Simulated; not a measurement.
**ZnO (P6_3mc): Rh_Zn, q = −1**

Wanted: the geometry of Rh_Zn at charge −1 in ZnO (P6_3mc), and the states that it brings. We take a cell of 72 host atoms with 1 Zn taken out and 1 Rh put in.

Program: an electronic-structure code. Level of theory: plane-wave PAW DFT, r2SCAN; relaxation and single points of a defect supercell at fixed charge in a uniform background. Results are calculated unless marked as measured.

## Step 1: Set-up

The cell holds 72 atoms: 35 Zn, 36 O and 1 Rh. Cell: a = 9.705 Å, b = 9.705 Å, c = 10.424 Å, α = 90.0°, β = 90.0°, γ = 120.0°. It derives from ZnO (space group P6_3mc). Nearest the centre at fractional (0.444, 0.556, 0.500): Rh38 at 0.00 Å, O11 at 1.97 Å, O43 at 1.97 Å, O35 at 1.97 Å, O40 at 1.98 Å, Zn13 at 3.21 Å, Zn9 at 3.21 Å, Zn41 at 3.21 Å. The cell carries charge −1.

Screening for the image-charge correction: ε∞ = (5.30, 5.30, 5.34), ε0 = (10.11, 10.11, 10.97), computed on the host (DFPT, PBEsol, on the r2SCAN cell), and a cell off the functional's own equilibrium shifts the ionic part.

The cell's shortest repeat is 9.7 Å.

The run is spin-polarised, with the moment locked to 2 μB.

## Step 2: Geometry, r2SCAN

Random displacements of about 0.05 Å break the site symmetry at the start, so that the relaxation can reach a distorted minimum if there is one. Forces are taken at one point at (¼, ¼, ¼). The cell holds 1 electron more than the neutral one, with a uniform background that keeps it neutral on the whole. The moment is locked at 2 μB to get this spin state; other moments, where tried, are runs of their own.

qm1_M2.relax/input.yaml

```yaml
crystal:
  lattice:
    - [9.70468608, 0.0, 0.0]
    - [-4.85234304, 8.40450468, 0.0]
    - [0.0, 0.0, 10.4244165]
  atoms:
    - { symbol: Zn, position: [0.22222222, 0.11111111, 0.25020876] }
    - { symbol: Zn, position: [0.11111111, 0.22222222, 0.00020876] }
    - { symbol: O, position: [0.22222222, 0.11111111, 0.43994624] }
    - { symbol: O, position: [0.11111111, 0.22222222, 0.18994624] }
    - { symbol: Zn, position: [0.22222222, 0.11111111, 0.75020876] }
    - { symbol: Zn, position: [0.11111111, 0.22222222, 0.50020876] }
    - { symbol: O, position: [0.22222222, 0.11111111, 0.93994624] }
    - { symbol: O, position: [0.11111111, 0.22222222, 0.68994624] }
    - { symbol: Zn, position: [0.22222222, 0.44444444, 0.25020876] }
    - { symbol: Zn, position: [0.11111111, 0.55555556, 0.00020876] }
    - { symbol: O, position: [0.22222222, 0.44444444, 0.43994624] }
    - { symbol: O, position: [0.11111111, 0.55555556, 0.18994624] }
    - { symbol: Zn, position: [0.22222222, 0.44444444, 0.75020876] }
    - { symbol: Zn, position: [0.11111111, 0.55555556, 0.50020876] }
    - { symbol: O, position: [0.22222222, 0.44444444, 0.93994624] }
    - { symbol: O, position: [0.11111111, 0.55555556, 0.68994624] }
    - { symbol: Zn, position: [0.22222222, 0.77777778, 0.25020876] }
    - { symbol: Zn, position: [0.11111111, 0.88888889, 0.00020876] }
    - { symbol: O, position: [0.22222222, 0.77777778, 0.43994624] }
    - { symbol: O, position: [0.11111111, 0.88888889, 0.18994624] }
    - { symbol: Zn, position: [0.22222222, 0.77777778, 0.75020876] }
    - { symbol: Zn, position: [0.11111111, 0.88888889, 0.50020876] }
    - { symbol: O, position: [0.22222222, 0.77777778, 0.93994624] }
    - { symbol: O, position: [0.11111111, 0.88888889, 0.68994624] }
    - { symbol: Zn, position: [0.55555556, 0.11111111, 0.25020876] }
    - { symbol: Zn, position: [0.44444444, 0.22222222, 0.00020876] }
    - { symbol: O, position: [0.55555556, 0.11111111, 0.43994624] }
    - { symbol: O, position: [0.44444444, 0.22222222, 0.18994624] }
    - { symbol: Zn, position: [0.55555556, 0.11111111, 0.75020876] }
    - { symbol: Zn, position: [0.44444444, 0.22222222, 0.50020876] }
    - { symbol: O, position: [0.55555556, 0.11111111, 0.93994624] }
    - { symbol: O, position: [0.44444444, 0.22222222, 0.68994624] }
    - { symbol: Zn, position: [0.55555556, 0.44444444, 0.25020876] }
    - { symbol: Zn, position: [0.44444444, 0.55555556, 0.00020876] }
    - { symbol: O, position: [0.55555556, 0.44444444, 0.43994624] }
    - { symbol: O, position: [0.44444444, 0.55555556, 0.18994624] }
    - { symbol: Zn, position: [0.55555556, 0.44444444, 0.75020876] }
    - { symbol: Rh, position: [0.44444444, 0.55555556, 0.50020876], spin: 2.0 }
    - { symbol: O, position: [0.55555556, 0.44444444, 0.93994624] }
    - { symbol: O, position: [0.44444444, 0.55555556, 0.68994624] }
    - { symbol: Zn, position: [0.55555556, 0.77777778, 0.25020876] }
    - { symbol: Zn, position: [0.44444444, 0.88888889, 0.00020876] }
    - { symbol: O, position: [0.55555556, 0.77777778, 0.43994624] }
    - { symbol: O, position: [0.44444444, 0.88888889, 0.18994624] }
    - { symbol: Zn, position: [0.55555556, 0.77777778, 0.75020876] }
    - { symbol: Zn, position: [0.44444444, 0.88888889, 0.50020876] }
    - { symbol: O, position: [0.55555556, 0.77777778, 0.93994624] }
    - { symbol: O, position: [0.44444444, 0.88888889, 0.68994624] }
    - { symbol: Zn, position: [0.88888889, 0.11111111, 0.25020876] }
    - { symbol: Zn, position: [0.77777778, 0.22222222, 0.00020876] }
    - { symbol: O, position: [0.88888889, 0.11111111, 0.43994624] }
    - { symbol: O, position: [0.77777778, 0.22222222, 0.18994624] }
    - { symbol: Zn, position: [0.88888889, 0.11111111, 0.75020876] }
    - { symbol: Zn, position: [0.77777778, 0.22222222, 0.50020876] }
    - { symbol: O, position: [0.88888889, 0.11111111, 0.93994624] }
    - { symbol: O, position: [0.77777778, 0.22222222, 0.68994624] }
    - { symbol: Zn, position: [0.88888889, 0.44444444, 0.25020876] }
    - { symbol: Zn, position: [0.77777778, 0.55555556, 0.00020876] }
    - { symbol: O, position: [0.88888889, 0.44444444, 0.43994624] }
    - { symbol: O, position: [0.77777778, 0.55555556, 0.18994624] }
    - { symbol: Zn, position: [0.88888889, 0.44444444, 0.75020876] }
    - { symbol: Zn, position: [0.77777778, 0.55555556, 0.50020876] }
    - { symbol: O, position: [0.88888889, 0.44444444, 0.93994624] }
    - { symbol: O, position: [0.77777778, 0.55555556, 0.68994624] }
    - { symbol: Zn, position: [0.88888889, 0.77777778, 0.25020876] }
    - { symbol: Zn, position: [0.77777778, 0.88888889, 0.00020876] }
    - { symbol: O, position: [0.88888889, 0.77777778, 0.43994624] }
    - { symbol: O, position: [0.77777778, 0.88888889, 0.18994624] }
    - { symbol: Zn, position: [0.88888889, 0.77777778, 0.75020876] }
    - { symbol: Zn, position: [0.77777778, 0.88888889, 0.50020876] }
    - { symbol: O, position: [0.88888889, 0.77777778, 0.93994624] }
    - { symbol: O, position: [0.77777778, 0.88888889, 0.68994624] }
  host:
    repeats: [3, 3, 2]
    atoms:
      - { symbol: Zn, position: [0.66666667, 0.33333333, 0.50041751] }
      - { symbol: Zn, position: [0.33333333, 0.66666667, 0.00041751] }
      - { symbol: O, position: [0.66666667, 0.33333333, 0.87989249] }
      - { symbol: O, position: [0.33333333, 0.66666667, 0.37989249] }
total_charge: -1
basis:
  ecutwfc: 500
  xc_grid: 2
hamiltonian:
  xc: r2scan
  pseudopotentials: { kind: paw, paw: { folder: soft_1 } }
kpoints:
  mp_grid: { grid: [1, 1, 1], shift: [0.25, 0.25, 0.25] }
magnetization:
  spin_polarized: true
  initial_magnetization: 2
  spin_locking: { lock_magnetization: hard }
scf:
  occupations: { method: fixed }
  max_iter: 100
output:
  forces: true
  charged_corrections:
    epsilon: [5.3, 5.3, 5.34]
    static_epsilon: [10.11, 10.11, 10.97]
    defect_position: [0.444444, 0.555556, 0.500209]
relax:
  f_tol: 0.02
  max_steps: 80
  random_displacement: { amplitude: 0.05, seed: 9504 }
checkpoint:
  write: "../qm1_M2.relax.run"
  compress: false
  write_wavefunctions: true
  write_every: 100000
```

On the command line:

```bash
$ dft run input.yaml --threads 32 --pin off --max-ram 56524MiB --backend cuda --events-out ev --progress --plain --runs-dir out --max-vram 78GiB
```

The program printed:

```text
Warning: This run holds its total moment fixed (magnetization.spin_locking.lock_magnetization: hard) and mixes its density by anderson or broyden (scf.mixing.algorithm, typed or taken by auto). Slabs  [...]
Engine: dft, aarch64-unknown-linux-gnu
[...]
Pseudopotential: Zn, paw, valence charge 12, recommended cutoff 500 eV (meta_gga), soft_1/Zn.paw
Pseudopotential: O, paw, valence charge 6, recommended cutoff 500 eV (meta_gga), soft_1/O.paw
Pseudopotential: Rh, paw, valence charge 17, recommended cutoff 500 eV (meta_gga), soft_1/Rh.paw
Functional definition: r2SCAN
[...]
Crystal: 72 atoms, lattice volume = 850.248 Å³
Basis set: ecut = 500 eV, 21561 PW (Γ), exchange–correlation on 144×144×160 points (8 copies of the dense FFT grid, shifted against one another)
Bands: 400, of which v1, the nominal top of the filled ones, is band 327 counted from 1 (326 counted from 0)
[...]
spin=Collinear: Resta preconditioning applied to the charge; magnetization (m = ρ↑ − ρ↓) channel mixes plain (no charge-response kernel on spin).
SCF iter   2: F=—  HF=-143299.418675 eV  |F-HF|=—  |Δ(HF+E_count)|=    2.12e1  Δρ=4.42e-2 (↑4.42e-2 ↓4.05e-2)  dr2=5.91e1  dr2_τ=3.05e0  dr2_m=7.62e-1  M=2.000 μB ∫|m|=2.083 μB  β_m=1.20  ethr=3.10e-3 [...]
[...]
SCF 1 converged in 15 iterations: F = -143292.387047 eV  dr2 = 2.71e-6
[...]
SCF 2 converged in 8 iterations: F = -143293.579392 eV  dr2 = 2.60e-5
[...]
SCF 9 converged in 8 iterations: F = -143294.425490 eV  dr2 = 7.87e-6
[...]
SCF 10 converged in 10 iterations: F = -143294.421126 eV  dr2 = 7.47e-7
[...]
SCF 11 converged in 12 iterations: F = -143294.429105 eV  dr2 = 1.45e-8
[...]
SCF 12 converged in 2 iterations: F = -143294.429105 eV  dr2 = 1.09e-8
[...]
```

Run time: 21 s. Hardware: 1 × NVIDIA GB200 with 32 threads of Arm Neoverse V2, shared host; peak memory 2.5 GiB; 64 s of CPU time.

Relaxation path:

```csv
step,energy less that of the first step (eV),largest force component (eV/Å)
1,0.0000,3.0755
2,-1.1923,1.2475
3,-1.7502,0.2058
4,-1.8274,0.3405
5,-1.9304,0.2272
6,-1.9418,0.5370
7,-1.9359,0.4707
8,-2.0298,0.2203
9,-2.0384,0.1118
10,-2.0341,0.2140
11,-2.0421,0.0115
```

Relaxation steps 7, 10 were tried and not accepted.

The atoms that moved most (Å, from the sites as typed, ahead of the random displacement, the mean shift of all atoms taken out):

```csv
atom,dx,dy,dz,length
O11,-0.464,-0.284,-0.236,0.593
Rh38,-0.464,-0.238,-0.089,0.529
O40,0.101,0.060,0.117,0.166
Zn9,-0.005,-0.009,-0.133,0.133
Zn13,0.074,0.042,-0.101,0.133
Zn6,-0.012,-0.084,0.029,0.089
Zn34,0.018,0.016,-0.079,0.083
Zn14,-0.074,0.022,0.020,0.080
```

The largest force component ends at 0.0115 eV/Å, within the tolerance of 0.02 eV/Å. The energy fell by 2.04 eV, counted from the randomly displaced start.

Neighbours of Rh38 at the end:

```csv
atom,distance (Å)
O11,2.044
O40,2.275
O43,2.276
O35,2.283
Zn14,2.858
Zn13,2.884
Zn6,2.894
Zn9,2.977
```

## Step 3: Levels and charges at this geometry

Defect states can disperse in a cell of this size, so the energy is taken again at a 2×2×2 shifted mesh, on the relaxed structure. This run also reports how far each state near the gap is spread, and the spin density at the nuclei.

The sampling is now a 2×2×2 shifted mesh.

qm1_M2.point/input.yaml

```yaml
crystal:
  checkpoint: "../qm1_M2.relax.run"
  host: checkpoint
total_charge: -1
basis:
  ecutwfc: 500
  xc_grid: 2
hamiltonian:
  xc: r2scan
  pseudopotentials: { kind: paw, paw: { folder: soft_1 } }
kpoints:
  mp_grid: { grid: [2, 2, 2], shift: [0.5, 0.5, 0.5] }
magnetization:
  spin_polarized: true
  initial_magnetization: 2
  spin_locking: { lock_magnetization: hard }
scf:
  occupations: { method: fermi_dirac, width: 0.01 }
  max_iter: 100
output:
  forces: true
  eigenvalues: true
  charged_corrections:
    epsilon: [5.3, 5.3, 5.34]
    static_epsilon: [10.11, 10.11, 10.97]
    defect_position: [0.444444, 0.555556, 0.500209]
  eigenstates: { localisation: true }
  populations: true
  efg: {}
  band_densities: [{ bands: [v1, v1] }, { bands: [c1, c1] }]
  write_density: true
  write_potential: true
  volumetric_format: npy
checkpoint:
  read: "../qm1_M2.relax.run"
  write: "../qm1_M2.point.run"
  compress: false
  write_wavefunctions: false
  write_every: 100000
```

The program printed:

```text
[...]
crystal.checkpoint: the structure is that of <dir>, a `relax` run, at its step 11: its result, under r2scan at a charge of -1 e; 72 atoms read, 1 with a starting moment; crystal.structure_sha256 for t [...]
Rh: output.efg is read without spin–orbit coupling, which moves field gradients at and beside such atoms by some per cent and up to a factor of two; PAW files take it under magnetization.noncollinear  [...]
[...]
Crystal: 72 atoms, lattice volume = 850.248 Å³
Basis set: ecut = 500 eV, 21561 PW (Γ), exchange–correlation on 144×144×160 points (8 copies of the dense FFT grid, shifted against one another)
Bands: 400, of which v1, the nominal top of the filled ones, is band 327 counted from 1 (326 counted from 0)
[...]
k-points: 4 of 8 (time reversal used)
[...]
SCF 1 converged in 11 iterations: F = -143293.970602 eV  dr2 = 7.20e-8
[...]
SCF converged after 11 iterations
[...]
--- Löwdin populations: 72 sites ---
[...]
spilling = 0.009162 (of n_electrons = 654.000000)
--- Band densities, each state counted as filled ---
[...]
```

The job ended after 10 s (1 × NVIDIA GB200 with 32 threads; peak memory 2.9 GiB; 2.2 min of CPU time).

Under r2SCAN at a 2×2×2 shifted mesh the largest force component on this structure is 0.15 eV/Å, so it isn't at rest in these settings.

States next to the filling edge at the first k-point, on the run's own zero (eigenstates.tsv). The participation number counts the atoms that a state is spread over, of 72; bands count from 0.

```csv
spin,band,energy (eV),occupation,participation,largest share on,share
down,320,6.673,1.00,51.6,O51,0.05
down,321,6.803,1.00,61.6,O51,0.03
down,322,6.851,1.00,62.7,O67,0.03
down,323,8.107,1.00,1.7,Rh38,0.77
down,324,8.141,1.00,1.6,Rh38,0.78
down,325,8.826,1.00,2.8,Rh38,0.59
down,326,9.775,0.00,49.9,Rh38,0.09
down,327,10.115,0.00,2.3,Rh38,0.65
down,328,10.175,0.00,2.3,Rh38,0.65
down,329,10.611,0.00,58.9,Rh38,0.04
down,330,10.657,0.00,56.1,Rh38,0.05
up,322,6.828,1.00,60.6,O72,0.03
up,323,7.506,1.00,1.9,Rh38,0.72
up,324,7.559,1.00,1.9,Rh38,0.72
up,325,7.832,1.00,3.2,Rh38,0.53
up,326,7.894,1.00,3.2,Rh38,0.53
up,327,8.198,1.00,2.9,Rh38,0.57
up,328,9.745,0.00,68.7,Rh38,0.03
up,329,10.579,0.00,61.9,O16,0.02
up,330,10.609,0.00,61.5,Rh38,0.03
up,331,10.872,0.00,68.4,Rh38,0.03
up,332,11.485,0.00,67.5,Rh38,0.02
```

Under r2SCAN at the first k-point of a 2×2×2 shifted mesh, the highest filled state is spin down, spread over 3 of 72 atoms, and the lowest empty one, 0.92 eV above it, is spin up, spread over 69 of 72 atoms.

The largest moments in the atoms' spheres: Rh38 1.34, O11 0.12, O35 0.07, O43 0.07, O40 0.06, Zn14 0.01 μB.

Contact couplings A = (2/3) μ0 ge μB gN μN ρs / (2S h), for each element's most abundant magnetic isotope:

```csv
atom,isotope,distance from the centre (Å),contact spin density (e/Å³),A (MHz)
Rh38,103Rh,0.53,-7.52,78.8
O35,17O,1.99,0.527,-23.7
O43,17O,2.02,0.478,-21.5
O40,17O,2.10,0.372,-16.7
Zn14,67Zn,3.30,-0.573,-11.9
Zn6,67Zn,3.31,-0.507,-10.5
O11,17O,2.56,0.231,-10.4
Zn9,67Zn,3.32,-0.346,-7.2
O8,17O,3.80,-0.125,5.6
O16,17O,3.80,-0.116,5.2
```

From the caveats of place-levels on the r2SCAN run of this state at a 2×2×2 shifted mesh, each cut to its opening words:

- charge −1 (2 μB): a band-filling correction moves a carrier to the host's band edge, which changes its energy by -0.624 eV
- charge −1 (2 μB): its displacements don't fall off away from the defect: farther atoms stand 0.029 Å off the host's places
- charge −1 (2 μB): flagged: stability check not made

## Step 4: Results

| Item | Value |
| --- | --- |
| charge | −1 |
| total moment | 2.00 μB, locked in the input |
| energy gained in the first finished relaxation of this state as set up | 2.04 eV, from the randomly displaced start |
| largest displacement from the ideal sites | 0.59 Å |
| neighbours of Rh38 | O 2.04, O 2.28, O 2.28, O 2.28, Zn 2.86, Zn 2.88, Zn 2.89 Å |
| move of Rh38 off its site | 0.53 Å |
| highest filled state at the first k-point | spin down, spread over 3 of 72 atoms |
| lowest empty state at the first k-point | 0.92 eV above it, spin up, spread over 69 of 72 atoms |
| largest moment in an atom's sphere | 1.34 μB on Rh38 |

At charge −1 the cell relaxes by 2.04 eV from its start (a figure that depends in part on that start) in its first finished relaxation; after the last one (r2SCAN) atoms stand up to 0.59 Å from the ideal sites; at the first k-point the highest filled state is spread over 3 of 72 atoms and the lowest empty one lies 0.92 eV above it. place-levels (r2SCAN) holds charge −1 at 2 μB (lowest) and 0 μB (0.76 eV over the lowest), and puts (0/−1) at 1.73 eV (with band filling) above the valence top, with a gap of 1.23 eV. The energy fell by 2.042 eV from the randomly displaced start; against the sites as typed, O11 ends farthest off, by 0.59 Å, once the mean shift is taken out. Against a neutral run at the same places, place-levels reads the difference in charge as narrow (1.34 Å where it is widest against the cell, wide from 1.46 Å); the carrier so read can be that of either run. Under r2SCAN at a 2×2×2 shifted mesh, the place-levels run that reads this state adds a band-filling term of -0.62 eV, which it does where it finds carriers beyond a band edge of the host. Keep in mind: r2SCAN makes the gap too small and tends to spread out bound carriers; spin–orbit coupling, which can matter with heavy atoms, is left out; force components of up to 0.15 eV/Å remain in a run at the final settings.

[Logs are printed without paths, hosts, clocks, repeated set-up lines and the standing remarks that a program may print on its own settings, such as how far it seeks lower states.]

[Hosts, paths, dates, database ids (printed as entryN), source tags and the programs' standing remarks are cut or masked in the printed files.]

[A defect's name tells the site on which it was built; relaxed atoms can leave that site.]

[For some hosts the program warned that the k-mesh of the response run may be too coarse for force constants and the static dielectric constant; such warnings are not shown here.]
